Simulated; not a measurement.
# 23Na NMR of paramagnetic Cs2NaCrF6

Wanted: contact shifts and dipolar anisotropies of 23Na, 19F and 133Cs in paramagnetic Cs2NaCrF6 at 298 K.

Main program and level: unnamed code; DFT, PBEsol+U, plane-wave PAW, default files (PAW set soft_2), collinear spin, scalar-relativistic.

## Step 1: The starting structure

The structure is trigonal, space group R-3m (No. 166). Conventional cell: a = 6.243 Å, b = 6.243 Å, c = 30.000 Å, α = 90.00°, β = 90.00°, γ = 120.00°. Cs has 12 F at 3.10 to 3.18 Å nearest. Nearest to Cs lie 12 F at 3.10 to 3.31 Å. Nearest to Cr lie 6 F at 1.93 Å. Nearest to Cr lie 6 F at 1.92 Å. Na has 6 F at 2.25 to 2.34 Å nearest. Nearest to F lie 1 Cr at 1.93 Å and 1 Na at 2.25 Å and 4 Cs at 3.16 to 3.31 Å. Farther neighbours and most contacts between anions are not listed.

The cell is an entry of the Crystallography Open Database; it need not be the form that is stable at ambient conditions. The atoms were relaxed beforehand at this level of theory at fixed cell, with all moments parallel.

## Step 2: Saturated spin state

The hyperfine field is read from the state with all Cr moments parallel, which stands for the saturated paramagnet. A Hubbard U holds the open shell closer to the ion than the plain functional does, which changes how much spin reaches the ligands.

input.yaml reads:

```yaml
crystal:
  lattice:
    - [3.1215, 1.8021988653, 10.0]
    - [-3.1215, 1.8021988653, 10.0]
    - [0.0, -3.6043977306, 10.0]
  atoms:
    - { symbol: Cs, position: [0.8719260983, 0.8719260983, 0.8719260983] }
    - { symbol: Cs, position: [0.1280739017, 0.1280739017, 0.1280739017] }
    - { symbol: Cs, position: [0.7179384654, 0.7179384654, 0.7179384654] }
    - { symbol: Cs, position: [0.2820615346, 0.2820615346, 0.2820615346] }
    - { symbol: Cr, position: [0.0, 0.0, 0.0], spin: 3.0 }
    - { symbol: Cr, position: [0.5, 0.5, 0.5], spin: 3.0 }
    - { symbol: Na, position: [0.5971393935, 0.5971393935, 0.5971393935] }
    - { symbol: Na, position: [0.4028606065, 0.4028606065, 0.4028606065] }
    - { symbol: F, position: [0.1831943963, 0.1831943963, 0.7427392707] }
    - { symbol: F, position: [0.7427392707, 0.1831943963, 0.1831943963] }
    - { symbol: F, position: [0.1831943963, 0.7427392707, 0.1831943963] }
    - { symbol: F, position: [0.2572607293, 0.8168056037, 0.8168056037] }
    - { symbol: F, position: [0.8168056037, 0.8168056037, 0.2572607293] }
    - { symbol: F, position: [0.8168056037, 0.2572607293, 0.8168056037] }
    - { symbol: F, position: [0.3959343474, 0.3959343474, 0.8230765751] }
    - { symbol: F, position: [0.8230765751, 0.3959343474, 0.3959343474] }
    - { symbol: F, position: [0.3959343474, 0.8230765751, 0.3959343474] }
    - { symbol: F, position: [0.1769234249, 0.6040656526, 0.6040656526] }
    - { symbol: F, position: [0.6040656526, 0.6040656526, 0.1769234249] }
    - { symbol: F, position: [0.6040656526, 0.1769234249, 0.6040656526] }
magnetization:
  spin_polarized: true
kpoints:
  mp_grid: { grid: [4, 4, 4] }
scf:
  lower_state_search: "off"
  occupations: { method: fermi_dirac, width: 0.02 }
hamiltonian:
  xc: pbesol
  hubbard: [{ species: Cr, l: d, u_eff: 2.5 }]
output:
  efg:
    contact_densities: true
    quadrupole_moments_barn: { Cs: -0.00343, Cr: -0.15, Na: 0.104 }
  forces: false
  write_density: true
  write_potential: true
  elf: true
  volumetric_format: npy
```

Started as:

```console
dft run input.yaml --threads 4 --pin off --max-ram 16384MiB --backend cpu --events-out ev --progress --plain --runs-dir out
```

Numbers of over 12 decimals in the logs are rounded to 6 here.

Log:

```text
[a pick of lines, long numbers rounded; other set-up, energy and force rows are left out]
Functional definition: PBEsol
Crystal: 20 atoms, lattice volume = 337.534 Å³
Basis set: ecut = 420 eV, 6609 PW (Γ), FFT grids on a1−a2, a2, −a2+a3
Symmetry: 12 space group operations
Magnetic group: BNS 166.97 (UNI 1327), of the structure as read, at distance tolerance 7.0e-5 Å
k-points: 13 of 64
Functional: x = pbesol(κ = 0.804, μ = 0.123457), c = pbesol(β = 0.046)
SCF iter   1: F=—  HF=-41635.851629 eV  |F-HF|=—  |Δ(HF+E_count)|=         —  Δρ=9.64e-2 (↑9.64e-2 ↓7.70e-2)  dr2=7.74e1  dr2_m=1.66e0  M=6.000 μB ∫|m|=7.169 μB  β_m=0.30  ethr=3.10e-3  ⟨swp⟩=6.0  Hψ=10492  notcnv=0  defer=72
preconditioner: auto → Resta (q_TF=auto, 2.424 Å⁻¹)  ε∞=4.6  [insulator: Δε(μ)=1.502 eV  Ē_g=11.912 eV  σ=0.020 eV  W_gap=1.00  n_scr=90 (ndim 8)  ℏωp=22.7 eV  f_vac=0.000  D(μ)=0.00/eV (n_scr^D=0)  ε∞_Penn≈4.6]
SCF iter   2: F=—  HF=-41620.591221 eV  |F-HF|=—  |Δ(HF+E_count)|=    1.53e1  Δρ=2.67e-2 (↑2.67e-2 ↓2.46e-2)  dr2=1.00e1  dr2_m=4.58e-1  M=6.000 μB ∫|m|=6.605 μB  β_m=0.30  ethr=3.10e-3  ⟨swp⟩=3.5  Hψ=5708  notcnv=0  defer=431
SCF iter   3: F=—  HF=-41619.650682 eV  |F-HF|=—  |Δ(HF+E_count)|=   9.41e-1  Δρ=1.81e-2 (↑1.81e-2 ↓1.61e-2)  dr2=4.88e0  dr2_m=2.58e-1  M=6.000 μB ∫|m|=6.561 μB  β_m=0.61  ethr=3.10e-3  ⟨swp⟩=3.3  Hψ=4770  notcnv=0  defer=433
SCF iter   4: F=—  HF=-41618.921899 eV  |F-HF|=—  |Δ(HF+E_count)|=   7.29e-1  Δρ=6.42e-3 (↑5.71e-3 ↓6.42e-3)  dr2=5.72e-1  dr2_m=4.70e-3  M=6.000 μB ∫|m|=6.437 μB  β_m=0.60  ethr=2.94e-3  ⟨swp⟩=2.5  Hψ=5336  notcnv=0  defer=423
SCF iter   5: F=—  HF=-41618.758033 eV  |F-HF|=—  |Δ(HF+E_count)|=   1.64e-1  Δρ=3.29e-3 (↑3.29e-3 ↓1.98e-3)  dr2=9.62e-2  dr2_m=4.32e-3  M=6.000 μB ∫|m|=6.377 μB  β_m=0.63  ethr=3.45e-4  ⟨swp⟩=2.2  Hψ=4371  notcnv=0  defer=423
SCF iter   6: F=—  HF=-41618.747364 eV  |F-HF|=—  |Δ(HF+E_count)|=   1.07e-2  Δρ=1.59e-3 (↑1.25e-3 ↓1.59e-3)  dr2=2.14e-2  dr2_m=5.16e-4  M=6.000 μB ∫|m|=6.377 μB  β_m=0.69  ethr=5.79e-5  ⟨swp⟩=3.0  Hψ=4757  notcnv=0  defer=423
SCF iter   7: F=—  HF=-41618.751521 eV  |F-HF|=—  |Δ(HF+E_count)|=   4.16e-3  Δρ=3.64e-4 (↑3.51e-4 ↓3.64e-4)  dr2=1.51e-3  dr2_m=2.03e-5  M=6.000 μB ∫|m|=6.369 μB  β_m=0.75  ethr=1.29e-5  ⟨swp⟩=2.0  Hψ=4977  notcnv=0  defer=423
SCF iter   8: F=—  HF=-41618.752201 eV  |F-HF|=—  |Δ(HF+E_count)|=   6.79e-4  Δρ=1.05e-4 (↑1.05e-4 ↓9.77e-5)  dr2=1.47e-4  dr2_m=2.00e-6  M=6.000 μB ∫|m|=6.369 μB  β_m=0.79  ethr=9.09e-7  ⟨swp⟩=2.0  Hψ=4308  notcnv=0  defer=423
SCF iter   9: F=—  HF=-41618.752273 eV  |F-HF|=—  |Δ(HF+E_count)|=   7.18e-5  Δρ=8.30e-5 (↑8.30e-5 ↓7.20e-5)  dr2=7.36e-5  dr2_m=5.14e-7  M=6.000 μB ∫|m|=6.369 μB  β_m=0.73  ethr=8.87e-8  ⟨swp⟩=2.0  Hψ=4462  notcnv=0  defer=423
SCF iter  10: F=—  HF=-41618.752534 eV  |F-HF|=—  |Δ(HF+E_count)|=   2.61e-4  Δρ=3.37e-5 (↑3.37e-5 ↓2.76e-5)  dr2=1.57e-5  dr2_m=1.22e-7  M=6.000 μB ∫|m|=6.369 μB  β_m=0.76  ethr=4.43e-8  ⟨swp⟩=2.0  Hψ=4537  notcnv=0  defer=423
SCF iter  11: F=—  HF=-41618.752534 eV  |F-HF|=—  |Δ(HF+E_count)|=   3.68e-7  Δρ=9.48e-6 (↑9.48e-6 ↓8.75e-6)  dr2=2.03e-6  dr2_m=1.88e-9  M=6.000 μB ∫|m|=6.369 μB  β_m=0.87  ethr=9.45e-9  ⟨swp⟩=2.3  Hψ=4045  notcnv=0  defer=423
SCF iter  12: F=—  HF=-41618.752534 eV  |F-HF|=—  |Δ(HF+E_count)|=   7.46e-8  Δρ=6.10e-6 (↑6.10e-6 ↓4.12e-6)  dr2=4.05e-7  dr2_m=5.81e-9  M=6.000 μB ∫|m|=6.369 μB  β_m=0.83  ethr=1.23e-9  ⟨swp⟩=2.0  Hψ=4389  notcnv=0  defer=423
SCF iter  13: F=-41618.752534 eV  HF=-41618.752534 eV  |F-HF|=1.82e-8  |Δ(HF+E_count)|=   9.77e-8  Δρ=1.92e-6 (↑1.92e-6 ↓1.80e-6)  dr2=4.76e-8  dr2_m=6.44e-10  M=6.000 μB ∫|m|=6.369 μB  ethr=6.02e-11  ⟨swp⟩=11.7  Hψ=12968  notcnv=0
SCF 1 converged in 13 iterations: F = -41618.752534 eV  dr2 = 4.76e-8
SCF converged after 13 iterations
Magnetization: 6.0000 μB (86.0000 up, 80.0000 down)
Absolute magnetization: 6.3908 μB (∫|ρ↑−ρ↓|, with the PAW one-centre terms)
Per-site moments (μB) at R_I (Å): [(0.000377259, 1.277203), (0.000377259, 1.277203), (-0.000282242, 1.278789), (-0.000282242, 1.278789), (2.397274, 0.794669), (2.385029, 0.792556), (-0.000317897, 0.927591), (-0.000317897, 0.927591), (0.00699784, 0.794669), (0.00699784, 0.794669), (0.00699784, 0.794669), (0.00699784, 0.794669), (0.00699784, 0.794669), (0.00699784, 0.794669), (0.00767924, 0.792556), (0.00767924, 0.792556), (0.00767924, 0.792556), (0.00767924, 0.792556), (0.00767924, 0.792556), (0.00767924, 0.792556)]
Free energy (F): -41618.752534 eV
Fermi energy:    6.352127 eV
--- PAW observables at the nuclei: V_zz in 10²¹ V/m², potentials from the cell's mean, atoms counted from 1 ---
  atom   1  Cs V_zz =    +0.094553   η = 0.0000   by run symmetry: allowed   C_q = -0.0078 MHz
            electrostatic potential = -9375.113043 V   contact ρ = 1897981.708372 e/Å³   contact ρ_s (e/Å³): all electrons +0.009007, valence +0.008725
  atom   2  Cs V_zz =    +0.094553   η = 0.0000   by run symmetry: allowed   C_q = -0.0078 MHz
            electrostatic potential = -9375.113043 V   contact ρ = 1897981.708372 e/Å³   contact ρ_s (e/Å³): all electrons +0.009007, valence +0.008725
  atom   3  Cs V_zz =    +2.396840   η = 0.0000   by run symmetry: allowed   C_q = -0.1988 MHz
            electrostatic potential = -9374.738461 V   contact ρ = 1897981.180219 e/Å³   contact ρ_s (e/Å³): all electrons -0.004844, valence -0.002528
  atom   4  Cs V_zz =    +2.396840   η = 0.0000   by run symmetry: allowed   C_q = -0.1988 MHz
            electrostatic potential = -9374.738461 V   contact ρ = 1897981.180219 e/Å³   contact ρ_s (e/Å³): all electrons -0.004844, valence -0.002528
  atom   5  Cr V_zz =    +0.130762   η = 0.0000   by run symmetry: allowed   C_q = -0.4743 MHz
            electrostatic potential = -2854.273841 V   contact ρ = 76137.804157 e/Å³   contact ρ_s (e/Å³): all electrons -2.796639, valence +2.944151
  atom   6  Cr V_zz =    -0.228987   η = 0.0000   by run symmetry: allowed   C_q = +0.8305 MHz
            electrostatic potential = -2854.425189 V   contact ρ = 76138.155628 e/Å³   contact ρ_s (e/Å³): all electrons -2.730867, valence +2.983070
  atom   7  Na V_zz =    +0.067238   η = 0.0000   by run symmetry: allowed   C_q = +0.1691 MHz
            electrostatic potential = -979.561767 V   contact ρ = 5875.864010 e/Å³   contact ρ_s (e/Å³): all electrons -0.018859, valence -0.018807
  atom   8  Na V_zz =    +0.067238   η = 0.0000   by run symmetry: allowed   C_q = +0.1691 MHz
            electrostatic potential = -979.561767 V   contact ρ = 5875.864010 e/Å³   contact ρ_s (e/Å³): all electrons -0.018859, valence -0.018807
  atom   9  F  V_zz =    +8.410316   η = 0.0024   by run symmetry: allowed
            electrostatic potential = -737.751756 V   contact ρ = 3109.133779 e/Å³   contact ρ_s (e/Å³): all electrons -0.034808, valence -0.022912
  atom  10  F  V_zz =    +8.410316   η = 0.0024   by run symmetry: allowed
            electrostatic potential = -737.751756 V   contact ρ = 3109.133779 e/Å³   contact ρ_s (e/Å³): all electrons -0.034808, valence -0.022912
  atom  11  F  V_zz =    +8.410316   η = 0.0024   by run symmetry: allowed
            electrostatic potential = -737.751756 V   contact ρ = 3109.133779 e/Å³   contact ρ_s (e/Å³): all electrons -0.034808, valence -0.022912
  atom  12  F  V_zz =    +8.410316   η = 0.0024   by run symmetry: allowed
            electrostatic potential = -737.751756 V   contact ρ = 3109.133779 e/Å³   contact ρ_s (e/Å³): all electrons -0.034808, valence -0.022912
  atom  13  F  V_zz =    +8.410316   η = 0.0024   by run symmetry: allowed
            electrostatic potential = -737.751756 V   contact ρ = 3109.133779 e/Å³   contact ρ_s (e/Å³): all electrons -0.034808, valence -0.022912
  atom  14  F  V_zz =    +8.410316   η = 0.0024   by run symmetry: allowed
            electrostatic potential = -737.751756 V   contact ρ = 3109.133779 e/Å³   contact ρ_s (e/Å³): all electrons -0.034808, valence -0.022912
  atom  15  F  V_zz =    +7.963740   η = 0.1106   by run symmetry: allowed
            electrostatic potential = -737.801450 V   contact ρ = 3109.376761 e/Å³   contact ρ_s (e/Å³): all electrons -0.019903, valence -0.006118
  atom  16  F  V_zz =    +7.963740   η = 0.1106   by run symmetry: allowed
            electrostatic potential = -737.801450 V   contact ρ = 3109.376761 e/Å³   contact ρ_s (e/Å³): all electrons -0.019903, valence -0.006118
  atom  17  F  V_zz =    +7.963740   η = 0.1106   by run symmetry: allowed
            electrostatic potential = -737.801450 V   contact ρ = 3109.376761 e/Å³   contact ρ_s (e/Å³): all electrons -0.019903, valence -0.006118
  atom  18  F  V_zz =    +7.963740   η = 0.1106   by run symmetry: allowed
            electrostatic potential = -737.801450 V   contact ρ = 3109.376761 e/Å³   contact ρ_s (e/Å³): all electrons -0.019903, valence -0.006118
  atom  19  F  V_zz =    +7.963740   η = 0.1106   by run symmetry: allowed
            electrostatic potential = -737.801450 V   contact ρ = 3109.376761 e/Å³   contact ρ_s (e/Å³): all electrons -0.019903, valence -0.006118
  atom  20  F  V_zz =    +7.963740   η = 0.1106   by run symmetry: allowed
            electrostatic potential = -737.801450 V   contact ρ = 3109.376761 e/Å³   contact ρ_s (e/Å³): all electrons -0.019903, valence -0.006118
--- Band table (eV; the first three rows and the last of 26) ---
  k-point 0 ↑: bands = ["-67.3229", "-67.2142", "-44.3346", "-44.3334", "-38.7748", "-38.7748", "-38.7678", "-38.7075", "-38.6601", "-38.6601", "-17.3583", "-17.2936", "-17.0019", "-16.9822", "-16.9822", "-16.9816", "-16.9816", "-16.8298", "-16.7379", "-16.7379", "-16.7185", "-16.7185", "-16.3051", "-16.2075", "-16.2075", "-16.2060", "-16.2060", "-16.2057", "-14.7362", "-14.7274", "-14.3959", "-14.3800", "-2.2394", " [...]
  k-point 1 ↑: bands = ["-67.3229", "-67.2142", "-44.3345", "-44.3333", "-38.7748", "-38.7748", "-38.7678", "-38.7075", "-38.6601", "-38.6601", "-17.3370", "-17.2999", "-17.0016", "-16.9869", "-16.9836", "-16.9789", "-16.9415", "-16.8267", "-16.7530", "-16.7412", "-16.7380", "-16.7182", "-16.2910", "-16.2294", "-16.2091", "-16.2075", "-16.2061", "-16.2030", "-14.7469", "-14.7355", "-14.4014", "-14.3948", "-2.1231", " [...]
  k-point 2 ↑: bands = ["-67.3229", "-67.2142", "-44.3345", "-44.3332", "-38.7748", "-38.7748", "-38.7678", "-38.7075", "-38.6601", "-38.6601", "-17.3111", "-17.3073", "-16.9960", "-16.9918", "-16.9894", "-16.9785", "-16.8833", "-16.8468", "-16.7798", "-16.7460", "-16.7379", "-16.7181", "-16.2713", "-16.2612", "-16.2075", "-16.2062", "-16.2061", "-16.2049", "-14.7564", "-14.7447", "-14.4111", "-14.4052", "-1.9755", " [...]
  k-point 12 ↓: bands = ["-64.3015", "-64.2057", "-44.3339", "-44.3329", "-35.8342", "-35.8342", "-35.8029", "-35.7941", "-35.7058", "-35.7058", "-17.3217", "-17.2702", "-16.9639", "-16.9639", "-16.9588", "-16.9588", "-16.9373", "-16.8426", "-16.7105", "-16.7105", "-16.6860", "-16.6860", "-16.2546", "-16.2318", "-16.1994", "-16.1994", "-16.1975", "-16.1975", "-14.7381", "-14.7239", "-14.3896", "-14.3805", "-2.0924",  [...]
Occupation matrices written to <dir>
```

Wall time 35 s (4 threads of Arm Neoverse V1, shared host); peak memory 1.7 GiB; 2.2 min of CPU time.

The cell holds 6.00 μB on 2 Cr, so S = 1.50. The contact field is B = (2μ₀/3) μB ρ_s, 7.769 T for 1 e/Å³, and A_iso = γB/(2πS) sums over all ions. The valence part leaves out the polarisation of the shells that the files keep in the core (H has none; for Li and Na most or all inner electrons count as valence):

| site | atom | atoms in cell | links to Cr | field (T) | valence part (T) | A_iso (MHz) |
| --- | --- | --- | --- | --- | --- | --- |
| Na | 7 | 2 | 4 Cr through links of 86° (3) and 172° (3) | -0.147 | -0.146 | -1.10 |
| F(1) | 9 | 6 | bonded to 1 Cr at 1.93 Å | -0.270 | -0.178 | -7.23 |
| F(2) | 15 | 6 | bonded to 1 Cr at 1.92 Å | -0.155 | -0.0475 | -4.13 |
| Cs(1) | 1 | 2 | 4 Cr through links of 94° (12) | 0.0700 | 0.0678 | 0.262 |
| Cs(2) | 3 | 2 | 6 Cr through links of 93 to 98° (9) and 169° (3) | -0.0376 | -0.0196 | -0.141 |

(Part 1 of 2 ends here.)

[Logs are printed without paths, hosts, clocks, repeated set-up lines and the standing remarks that a program may print on its own settings, such as how far it seeks lower states.]

[Hosts, paths, dates, database ids (printed as entryN), source tags and the programs' standing remarks are cut or masked in the printed files.]
